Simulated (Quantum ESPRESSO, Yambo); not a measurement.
# A GW chain in Yambo: TlBr (Pm-3m), part 3 of 3

How does a plane-wave GW calculation on TlBr (Pm-3m) run from the first input to the gap?

Quantum ESPRESSO 7.5 and Yambo 5.3.0; PBE and many-body steps on it, plane waves. Known limits of the many-body steps: not at the basis limit; no spin-orbit coupling; coarse k mesh.

So far. Step 3 (Bands along the symmetry lines): The gap is 1.864 eV, as in the run before at this level. Step 4 (Empty states on the mesh, 4×4×4 mesh, 126 bands): On this mesh the gap is 1.864 eV.

### Step 6. Screening and self-energy, 4×4×4 mesh, 126 bands, screening to 156.5 eV

G0W0 replaces the xc potential by the self-energy, built once from these orbitals. Only a window of levels is corrected, while the sums run over the empty bands that the input names.

This step: G0W0 on PBE, plane waves, norm-conserving pseudopotentials.

File gw1.in:

```
HF_and_locXC
gw0
dyson
ppa
em1d
rim_cut
RandQpts= 1000000
RandGvec= 1 RL
EXXRLvcs= 76 Ry
VXCRLvcs= 304 Ry
Chimod= "HARTREE"
% BndsRnXp
 1 | 126 |
%
NGsBlkXp= 11.5 Ry
% LongDrXp
 1 | 1 | 1 |
%
% GbndRnge
 1 | 126 |
%
DysSolver= "n"
ExtendOut
PPAPntXp= 27.21138 eV
% QPkrange
 3 | 3 | 18 | 21 |
 1 | 1 | 18 | 21 |
%
```

The run is started by

```bash
> OMP_NUM_THREADS=1 mpirun -n 4 yambo -F gw1.in -J gw1 -C gw1 > gw1.log
```

What it wrote:

```text
 Yambo, version 5.3.0

 [02] CORE Variables Setup
 =========================

  [... cell, symmetries and grids as in the set-up ...]

  [02.05] Energies & Occupations
  ==============================

  [X] === General ===
  [X] Electronic Temperature                        :  0.000000  0.000000 [eV K]
  [X] Bosonic    Temperature                        :  0.000000  0.000000 [eV K]
  [X] Finite Temperature mode                       : no
  [X] El. density                                   :  0.60275E+24 [cm-3]
  [X] Fermi Level                                   :  7.529349 [eV]

  [X] === Gaps and Widths ===
  [X] Conduction Band Min                           :  1.864467 [eV]
  [X] Valence Band Max                              :  0.000000 [eV]
  [X] Filled Bands                                  :  19
  [X] Empty Bands                                   :   20  126
  [X] Direct Gap                                    :  1.864467 [eV]
  [X] Direct Gap localized at k                     :  3
  [X] Indirect Gap                                  :  1.864467 [eV]
  [X] Indirect Gap between kpts                     :  3  3
  [X] Last valence band width                       :  1.916830 [eV]
  [X] 1st conduction band width                     :  5.155643 [eV]

 [03] Transferred momenta grid and indexing
 ==========================================

 IBZ Q-points                                      :  10
 BZ  Q-points                                      :   64

 K/Q-points units:
 rlu = crystal or reduced units; cc = cartesian coordinates; iku = interal k-units

 Q [ 1]         [rlu]:  0.000000  0.000000  0.000000
 Q [ 2]         [rlu]:  0.000000  0.000000  0.250000
 Q [ 3]         [rlu]:  0.000000  0.000000 -0.500000
 Q [ 4]         [rlu]:  0.000000  0.250000  0.250000
 Q [ 5]         [rlu]:  0.000000  0.250000 -0.500000
 Q [ 6]         [rlu]:  0.000000 -0.500000 -0.500000
 Q [ 7]         [rlu]:  0.250000  0.250000  0.250000
 Q [ 8]         [rlu]:  0.250000  0.250000 -0.500000
 Q [ 9]         [rlu]:  0.250000 -0.500000 -0.500000
 Q [10]         [rlu]: -0.500000 -0.500000 -0.500000

 [04] Coloumb potential Random Integration (RIM)
 ===============================================

  [04.01] RIM initialization
  ==========================

  * Diagonal components only detected *

  8 x (sBL volume)        :  0.072879 [a.u.]
  sBZ random points       :  1000000
  Points outside the sBZ  :   7992674
  RL volume               :  0.583034 [a.u.]
  Integrated volume       :  0.583568 [a.u.]

  [04.02] RIM integrals
  =====================

  Gamma point sphere radius             :  0.075768 [a.u.]
  Points outside the sphere             :   799758
  [Int_sBZ(q=0) 1/q^2]*(Vol_sBZ)^(-1/3) =:  7.677921
                                 should be <:  7.795600

  Summary of Coulomb integrals for non-metallic bands |Q|[au] RIM/Bare

  Q [1] 0.100000E-4 0.984904 * Q [2] 0.208852 1.050352
  Q [4] 0.295361 1.048056 * Q [7] 0.361742 1.034451
  Q [3] 0.417703 1.019613 * Q [5] 0.467007 1.017752
  Q [8] 0.511580 1.015471 * Q [6] 0.590722 1.012155
  Q [9] 0.626555 1.010963 * Q [10] 0.723483 1.008585

 [05] Dipoles
 ============

  [05.01] Setup: observables and procedures
  =========================================

 [06] Dynamic Dielectric Matrix (PPA)
 ====================================

 [WR./gw1//ndb.pp]---------------------------------------------------------------
  Brillouin Zone Q/K grids (IBZ/BZ)                :   10   64   10   64
  RL vectors                                       :   6031 [WF]
  Coulomb cutoff potential                         : none
  Electronic Temperature                           :  0.000000 [K]
  Bosonic    Temperature                           :  0.000000 [K]
  PPA    diel. fun.  energies                      : Perdew, Burke & Ernzerhof(X)+Perdew, Burke & Ernzerhof(C)
  wavefunctions                                    : Perdew, Burke & Ernzerhof(X)+Perdew, Burke & Ernzerhof(C)
  Global Gauge                                     : length
  X matrix size                                    :   341
  X band range                                     :    1  126
  X e/h energy range                               : -1.000000 -1.000000 [eV]
  X Time ordering                                  : R
  X Hxc Kernel                                     : HARTREE
  X Drude frequency                                :  0.000000  0.000000
  X poles                                          :  100.0000 [o/o]
  RL vectors in the sum                            :   6031
  [r,Vnl] included                                 : yes
  Field direction                                  :  0.577350E-5  0.577350E-5  0.577350E-5
  BZ energy Double Grid                            : no
  BZ energy DbGd points                            : 0
  BZ Q point size factor                           : -1.000000
  X Optical Averaged directions                    : none

 [07] Local Exchange-Correlation + Non-Local Fock
 ================================================

 [VXC] Plane waves :   38089
 [EXS] Plane waves :   4801

 QP @ state[ 1 ] K range:  1  1
 QP @ state[ 1 ] b range:  18  21
 QP @ state[ 2 ] K range:  3  3
 QP @ state[ 2 ] b range:  18  21

 [xc] Functional : Perdew, Burke & Ernzerhof(X)+Perdew, Burke & Ernzerhof(C)
 [xc] LIBXC used to calculate xc functional
  PP Number of Atomic Species                      :  2
  NLCC RL compoments                               :   38089
  PP Number of Atomic Species                      :  2
  NLCC RL compoments                               :   38089

 [xc] E_xc :  -27.31938 [Ha]
      E_xc :  -54.63876 [Ry]

  Local XC kind (lXC) : Perdew, Burke & Ernzerhof(X)+Perdew, Burke & Ernzerhof(C)
  Non-Local XC kind (nlXC) : Hartree-Fock

  Corrections @ K [1] :  [eV]
 <18|nlXC|18> = -18.77198  0.19472E-17 <18|lXC|18> = -13.88546 -0.94408E-16
 <19|nlXC|19> = -18.77191 -0.23277E-17 <19|lXC|19> = -13.88546  0.23602E-16
 <20|nlXC|20> = -4.239405 -0.28930E-17 <20|lXC|20> = -8.545525  0.000000
 <21|nlXC|21> = -4.239404  0.97016E-18 <21|lXC|21> = -8.545522  0.18882E-15

  Corrections @ K [3] :  [eV]
 <18|nlXC|18> = -19.69456  0.47247E-17 <18|lXC|18> = -14.77905 -0.47204E-15
 <19|nlXC|19> = -18.25607  0.72574E-19 <19|lXC|19> = -14.94127  0.70806E-16
 <20|nlXC|20> = -6.219976  0.22584E-17 <20|lXC|20> = -9.447303  0.94408E-16
 <21|nlXC|21> = -5.552796 -0.16714E-17 <21|lXC|21> = -10.01644  0.94408E-16

 [08] Dyson equation: Newton solver
 ==================================

  [08.01] G0W0 (W PPA)
  ====================

  [  GW  ] Bands range     :    1  126
  [GW/PPA] G damping       :  0.100000 [eV]

  QP @ state[ 1 ] K range:  1  1
  QP @ state[ 1 ] b range:  18  21
  QP @ state[ 2 ] K range:  3  3
  QP @ state[ 2 ] b range:  18  21

   Sc/G bands                                       :    1  126
   Sc/G damping                                     :  0.100000 ev
   Sc bands terminator                              : no
   Sx RL components                                 :   4801

   QP @ state[ 1 ] K range                          :  1  1
   QP @ state[ 1 ] b range                          :  18  21
   QP @ state[ 2 ] K range                          :  3  3
   QP @ state[ 2 ] b range                          :  18  21
   GF energies kind                                 : Perdew, Burke & Ernzerhof(X)+Perdew, Burke & Ernzerhof(C)
   GF WF`s kind                                     : Perdew, Burke & Ernzerhof(X)+Perdew, Burke & Ernzerhof(C)
   Xs energies kind                                 : Perdew, Burke & Ernzerhof(X)+Perdew, Burke & Ernzerhof(C)
   Xs WF`s kind                                     : Perdew, Burke & Ernzerhof(X)+Perdew, Burke & Ernzerhof(C)

 [11] Game Over & Game summary
```

Numbers from this step:

* G0W0 gap on the points computed: 3.418 eV
* starting gap on the mesh: 1.864 eV
* k of the valence top: 0, 0, -0.5
* k of the conduction bottom: 0, 0, -0.5
* least direct G0W0 gap on the computed points: 3.418 eV
* Z at the valence top: 0.8091
* Z at the conduction bottom: 0.8332

The gap on the mesh goes from 1.86 eV to 3.42 eV, a correction of +1.55 eV.

Limits: finite bands, cutoff and mesh; no spin-orbit coupling; coarse k mesh. v1 is the top filled band, c1 the lowest empty one. The levels before and after the correction (eV, zero at the valence-band top of each column):

|  | conduction bottom | valence top |
| --- | --- | --- |
| Kohn-Sham | 1.86 | 0.00 |
| G0W0 | 3.42 | 0.00 |

```
                   level  energy (eV)
Kohn-Sham  (0 0 -0.5) v2       -0.801
Kohn-Sham  (0 0 -0.5) v1        0.000
Kohn-Sham  (0 0 -0.5) c1        1.864
Kohn-Sham  (0 0 -0.5) c2        5.773
     G0W0  (0 0 -0.5) v2       -1.139
     G0W0  (0 0 -0.5) v1        0.000
     G0W0  (0 0 -0.5) c1        3.418
     G0W0  (0 0 -0.5) c2        7.769
```

### Step 7. Where the time went

Times are wall times on the hardware named with each run, good to a factor of about two.

| step | time | memory (GiB) |
| --- | --- | --- |
| ground state | 10 s | 0.3 |
| bands along the symmetry lines | 6.5 s | 0.25 |
| empty states on the mesh | 15 s | 0.41 |

### Step 8. Outcome

* PBE gap: 1.86 eV, direct
* G0W0 gap on the mesh: 3.42 eV
* GW settings: 4×4×4 mesh, 126 bands, screening to 156.5 eV, Godby-Needs plasmon pole
* known limits: not at the basis limit; no spin-orbit coupling; coarse k mesh

G0W0 moves the gap on the mesh from 1.86 eV to 3.42 eV (+1.55 eV), with Z of 0.81 and 0.83 at the edges. Only 2 of the mesh's irreducible points were corrected, so a valley elsewhere could overtake. The dearest step here is «screening and self-energy». Bands and cutoff are finite, so the gap is not at the basis limit. The miss can reach some tenths of an eV and take either sign; the mesh is an error of its own. In the G0W0 run levels were corrected at 2 k points alone, so a gap called «on the mesh» is the least over those, and an edge elsewhere would be missed. The 4×4×4 mesh is coarse for this cell, which bears on the long-range parts of exchange and screening. Where an edge is built on 6p states of lead, bismuth or thallium, scalar-relativistic gaps usually stand too wide, by a few tenths to over one eV. The many-body steps are scalar-relativistic: spin-orbit coupling is not in them.

[Paths, hosts, dates, memory and timing lines, banners, echoed tables and standing remarks are left out of the program output.]

[Logs are printed without paths, hosts, clocks, repeated set-up lines and the standing remarks that a program may print on its own settings, such as how far it seeks lower states.]

[Runs of the session that timed out or met a known fault of the program may be left out.]

[Hosts, paths, dates, database ids (printed as entryN), source tags and the programs' standing remarks are cut or masked in the printed files.]
